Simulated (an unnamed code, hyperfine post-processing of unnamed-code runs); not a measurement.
# Hyperfine shifts in LiVP2O7 from spin-polarised DFT, part 2 of 2

Wanted: contact shifts and dipolar anisotropies of 7Li, 31P and 17O in paramagnetic LiVP2O7 at 298 K.

DFT, PBEsol+U, plane-wave PAW, default files, collinear spin, scalar-relativistic.

So far. Step 2 (The ferromagnetic state): Spin density in the bc plane at fractional x = 0.273, with atoms of V and P and O and Li within 0.2 Å of it.

## 3. Spin flips

Above the ordering point the moments are not free: their couplings set the Weiss constant, which scales every shift. Reversing one ion measures these couplings, and shows at once how much of each shift that ion sends.

The input, input.yaml:

```yaml
crystal:
  lattice:
    - [5.051263, 0.0, 0.0]
    - [0.279887, 6.81443, 0.0]
    - [0.342571, 3.107927, 7.698538]
  atoms:
    - { symbol: V, position: [0.7578339537, 0.7905838682, 0.2710618828], spin: -1.5 }
    - { symbol: V, position: [0.2402189745, 0.2249306311, 0.729418958], spin: 1.5 }
    - { symbol: P, position: [0.7601699888, 0.8921383059, 0.8299589509] }
    - { symbol: P, position: [0.7220142113, 0.5465411496, 0.685544647] }
    - { symbol: P, position: [0.236429764, 0.1113081477, 0.1744566682] }
    - { symbol: P, position: [0.2811556635, 0.4544761668, 0.3076220577] }
    - { symbol: O, position: [0.582159979, 0.0582425695, 0.697779694] }
    - { symbol: O, position: [0.4395306128, 0.4817203106, 0.6784582949] }
    - { symbol: O, position: [0.7109129771, 0.6664663663, 0.8199861892] }
    - { symbol: O, position: [0.570215033, 0.4966728904, 0.3279182578] }
    - { symbol: O, position: [0.1498241307, 0.2965641671, 0.4723104336] }
    - { symbol: O, position: [0.9512376794, 0.0634795654, 0.2465208337] }
    - { symbol: O, position: [0.8300359133, 0.7061373268, 0.5137624428] }
    - { symbol: O, position: [0.6741103301, 0.848976676, 0.0187897078] }
    - { symbol: O, position: [0.909507923, 0.3578174372, 0.7663216828] }
    - { symbol: O, position: [0.4414303862, 0.9619838586, 0.2932382807] }
    - { symbol: O, position: [0.0549748781, 0.9393447714, 0.7925428414] }
    - { symbol: O, position: [0.1134858851, 0.6576413871, 0.2217864304] }
    - { symbol: O, position: [0.2731607581, 0.1198943106, 0.9899844273] }
    - { symbol: O, position: [0.2877212193, 0.3480475534, 0.163127254] }
    - { symbol: Li, position: [0.2750305904, 0.8277081628, 0.002254154] }
    - { symbol: Li, position: [0.7956451489, 0.1833363775, 0.431054911] }
magnetization:
  spin_polarized: true
kpoints:
  mp_grid: { grid: [5, 4, 3] }
scf:
  lower_state_search: "off"
  occupations: { method: fermi_dirac, width: 0.02 }
hamiltonian:
  xc: pbesol
  hubbard: [{ species: V, l: d, u_eff: 3.25 }]
output:
  efg:
    contact_densities: true
    quadrupole_moments_barn: { V: -0.052, O: -0.02558, Li: -0.0401 }
  forces: false
```

The run is started by

```
$ dft run input.yaml --threads 4 --pin off --max-ram 16384MiB --backend cpu --events-out ev --progress --plain --runs-dir out
```

Log:

```text
[a pick of lines, long numbers rounded; other set-up, energy and force rows are left out]
[...]
atom   1  V  V_zz =    -7.504974   η = 0.2297   by run symmetry: allowed   C_q = +9.4364 MHz
[...]
atom   2  V  V_zz =    +7.652256   η = 0.8664   by run symmetry: allowed   C_q = -9.6216 MHz
[...]
atom   3  P  V_zz =    +4.240698   η = 0.2370   by run symmetry: allowed
[...]
atom   4  P  V_zz =    +4.904279   η = 0.0647   by run symmetry: allowed
[...]
atom   5  P  V_zz =    +4.850339   η = 0.2446   by run symmetry: allowed
[...]
atom   6  P  V_zz =    +4.690013   η = 0.2555   by run symmetry: allowed
[...]
atom   7  O  V_zz =    +9.100689   η = 0.5023   by run symmetry: allowed   C_q = -5.6290 MHz
[...]
atom   8  O  V_zz =    +9.726494   η = 0.2181   by run symmetry: allowed   C_q = -6.0160 MHz
[...]
atom   9  O  V_zz =   +13.960149   η = 0.2469   by run symmetry: allowed   C_q = -8.6347 MHz
[...]
atom  12  O  V_zz =    +8.684370   η = 0.6827   by run symmetry: allowed   C_q = -5.3715 MHz
[...]
atom  13  O  V_zz =    +9.073086   η = 0.2190   by run symmetry: allowed   C_q = -5.6119 MHz
[...]
atom  14  O  V_zz =    +9.876372   η = 0.3127   by run symmetry: allowed   C_q = -6.1088 MHz
[...]
atom  15  O  V_zz =    +9.649715   η = 0.0112   by run symmetry: allowed   C_q = -5.9686 MHz
[...]
atom  16  O  V_zz =    +9.732174   η = 0.3817   by run symmetry: allowed   C_q = -6.0196 MHz
[...]
atom  17  O  V_zz =    +9.034564   η = 0.2580   by run symmetry: allowed   C_q = -5.5881 MHz
[...]
atom  18  O  V_zz =    +9.641943   η = 0.4436   by run symmetry: allowed   C_q = -5.9638 MHz
[...]
atom  19  O  V_zz =   +10.509181   η = 0.3784   by run symmetry: allowed   C_q = -6.5002 MHz
[...]
atom  20  O  V_zz =   +13.185146   η = 0.4619   by run symmetry: allowed   C_q = -8.1553 MHz
[...]
atom  21  Li V_zz =    +0.126864   η = 0.3664   by run symmetry: allowed   C_q = -0.1230 MHz
[...]
atom  22  Li V_zz =    -0.103786   η = 0.7403   by run symmetry: allowed   C_q = +0.1006 MHz
[...]
Occupation matrices written to <dir>
```

It took 2.3 min on 4 threads of Arm Neoverse V1, shared host; peak memory 1.7 GiB; 9.1 min of CPU time.

The parallel state has -16999.7587 eV at zero smearing. Each flip reverses one ion with all its periodic images. It gives an energy and, by half the change of the contact field, the share of that set of ions in each shift at 298 K (ppm; atoms of one site can get unlike shares):

| atom reversed | energy (eV) | change (meV) | Li(1) | Li(2) | P(1) | P(2) | P(3) | P(4) | O(1) |
| --- | --- | --- | --- | --- | --- | --- | --- | --- | --- |
| V1 | -16999.7562 | 2.5 | 48 | 43 | 1370 | 2840 | 1820 | 3630 | 46 |
| V2 | -16999.7562 | 2.5 | 21 | 48 | 3740 | 3910 | -136 | 2770 | -1390 |

In mean-field theory Θ = ΔE (S + 1) / (6 S k_B), as a plain mean over the flips, not weighted by how often each ion occurs: Θ = 10 K. Couplings between an ion and its own images are missing, and in this cell images lie no farther than 1.2 times the shortest distance between magnetic ions, so couplings that may matter are lost and this Θ is not relied on. Θ = 0 is used for the shifts.

## 4. Cost against result

Spin transfer to the ligands hangs on how far the functional delocalises the open shell, so other levels show how much the fields depend on it.

Contact fields (T) with all moments parallel; times on 4 threads of Arm Neoverse V1, shared host. Each level takes the cutoff that its files ask for.

```csv
level,moment (μB),time,Li(1),Li(2),P(1),P(2),P(3),P(4)
PBEsol +U V 3.25 eV,4.00,3.3 min,0.0229,0.0302,1.70,2.25,0.561,2.13
LDA +U V 3.25 eV,4.00,2.2 min,0.0212,0.0322,1.67,2.20,0.487,2.12
r2SCAN,4.00,3.7 min,0.00767,0.0372,2.12,2.82,0.798,2.54
```

## 5. Shifts at temperature

The shift is δ = B · g μB (S + 1) / (3 k_B (T − Θ)) with g = 2; at 298 K and Θ = 0 K one tesla gives 3005 ppm. The anisotropy is a sum over point dipoles on the V ions, scaled alike; on atoms bound to V, spin in their own p shell adds an anisotropy that this leaves out.

```csv
site,nucleus,δ_iso (ppm),with the calculated Θ,reduced anisotropy (ppm),asymmetry
Li(1),7Li,69,71,351,0.77
Li(2),7Li,91,94,301,0.31
P(1),31P,5110,5280,-73,0.92
P(2),31P,6750,6970,-143,0.27
P(3),31P,1690,1740,101,0.84
P(4),31P,6410,6620,-89,0.59
O(1),17O,-1340,-1390,1150,0.11
O(2),17O,-2350,-2420,1440,0.02
O(3),17O,166,171,196,0.21
O(4),17O,-1050,-1090,1080,0.03
O(5),17O,-850,-878,1110,0.10
O(6),17O,-1590,-1650,1140,0.07
O(7),17O,-2030,-2100,1440,0.04
O(8),17O,-1780,-1840,1290,0.10
O(9),17O,-1670,-1730,1470,0.07
O(10),17O,-2800,-2890,1350,0.07
O(11),17O,-632,-653,1130,0.09
O(12),17O,-1740,-1790,1170,0.07
O(13),17O,-4060,-4200,1360,0.21
O(14),17O,951,983,202,0.25
```

The reduced anisotropy is δ_zz − δ_iso, with zz the principal value farthest from δ_iso. The Weiss constant adds its own doubt: exchange couplings from semilocal functionals with a U can miss even their sign, and a Θ lower by 100 K would lower every shift by 25 %.

7Li MAS at 9.4 T (155.6 MHz), 40 kHz, 298 K; contact and dipolar shift alone, no orbital or quadrupolar part; lines under 1.5 % of the strongest are left out. NMR lines, with heights relative to the strongest:

| position (ppm) | label | intensity |
| --- | --- | --- |
| -445.4 | Li(1) -2 | 2.2 |
| -188.3 | Li(1) -1 | 16 |
| -166.3 | Li(2) -1 | 12 |
| 68.9 | Li(1) centre | 89 |
| 90.8 | Li(2) centre | 100 |
| 326.0 | Li(1) +1 | 14 |
| 348.0 | Li(2) +1 | 8.6 |
| 583.2 | Li(1) +2 | 3.1 |
| 605.1 | Li(2) +2 | 2.3 |

31P MAS at 9.4 T (162.2 MHz), 40 kHz, 298 K; contact and dipolar shift alone, no orbital or quadrupolar part; lines under 1.5 % of the strongest are left out. NMR lines, with heights relative to the strongest:

```
position (ppm)        label  intensity
        1685.0  P(3) centre         99
        5113.4  P(1) centre        100
        6405.6  P(4) centre        100
        6501.9      P(2) -1        2.1
        6748.6  P(2) centre         97
        6995.3      P(2) +1        2.4
```

## 6. What came out

```
spin of V                                    : 1.00
Weiss constant, mean field (rough, not used) : 10 K
7Li contact shift at 298 K, Θ = 0 K          : 69, 91 ppm
31P contact shift at 298 K, Θ = 0 K          : 5110, 6750, 1690, 6410 ppm
```

At 298 K the V moments shift 7Li on Li(1) by 69 ppm, 7Li on Li(2) by 91 ppm, 31P on P(1) by 5110 ppm, 31P on P(2) by 6750 ppm, 31P on P(3) by 1690 ppm and 31P on P(4) by 6410 ppm, scaled with a pure Curie law. No measured Weiss constant is at hand, and the one from single flips is too rough to scale with, so the shifts are given for a pure Curie law; each 30 K of Θ would move them by about 10 %. The flip reverses only 3 of the 5 nearest couplings; if all are alike and farther ones are small, Θ would be near 16 K, and at 298 K every shift would be 1.06 times the value at Θ = 0. The calculated Θ of 10 K would multiply them by 1.03. Over the levels shown that keep the moment, the field at Li(1) runs from 0.00767 T (r2SCAN) to 0.0229 T (PBEsol +U V 3.25 eV). 1 further run of this session (trial settings, or flips that did not finish) is not shown. All this holds only well above the ordering temperature and the strongest exchange, neither of which is computed. The orbital (chemical) shift and the pseudocontact shift from g anisotropy are not included. The moment is taken as spin only; V in this state can carry an orbital part, which tends to lower the real effective moment. For anions bound to the magnetic ion the point-dipole anisotropy lacks the spin in their own p orbitals, and their lines are broad and relax fast. On O(3), O(7), O(9) and O(11) total and valence fields differ by over a quarter of the total (by up to 1.2 times the total); that core part hangs on the functional and on the program's treatment of the cores, and where it exceeds the total neither size nor sign of the shift is settled. The dipole sum is for a spherical crystallite; bulk susceptibility, which broadens real lines, and quadrupolar couplings are left out.

[Logs are printed without paths, hosts, clocks, repeated set-up lines and the standing remarks that a program may print on its own settings, such as how far it seeks lower states.]

[Hosts, paths, dates, database ids (printed as entryN), source tags and the programs' standing remarks are cut or masked in the printed files.]
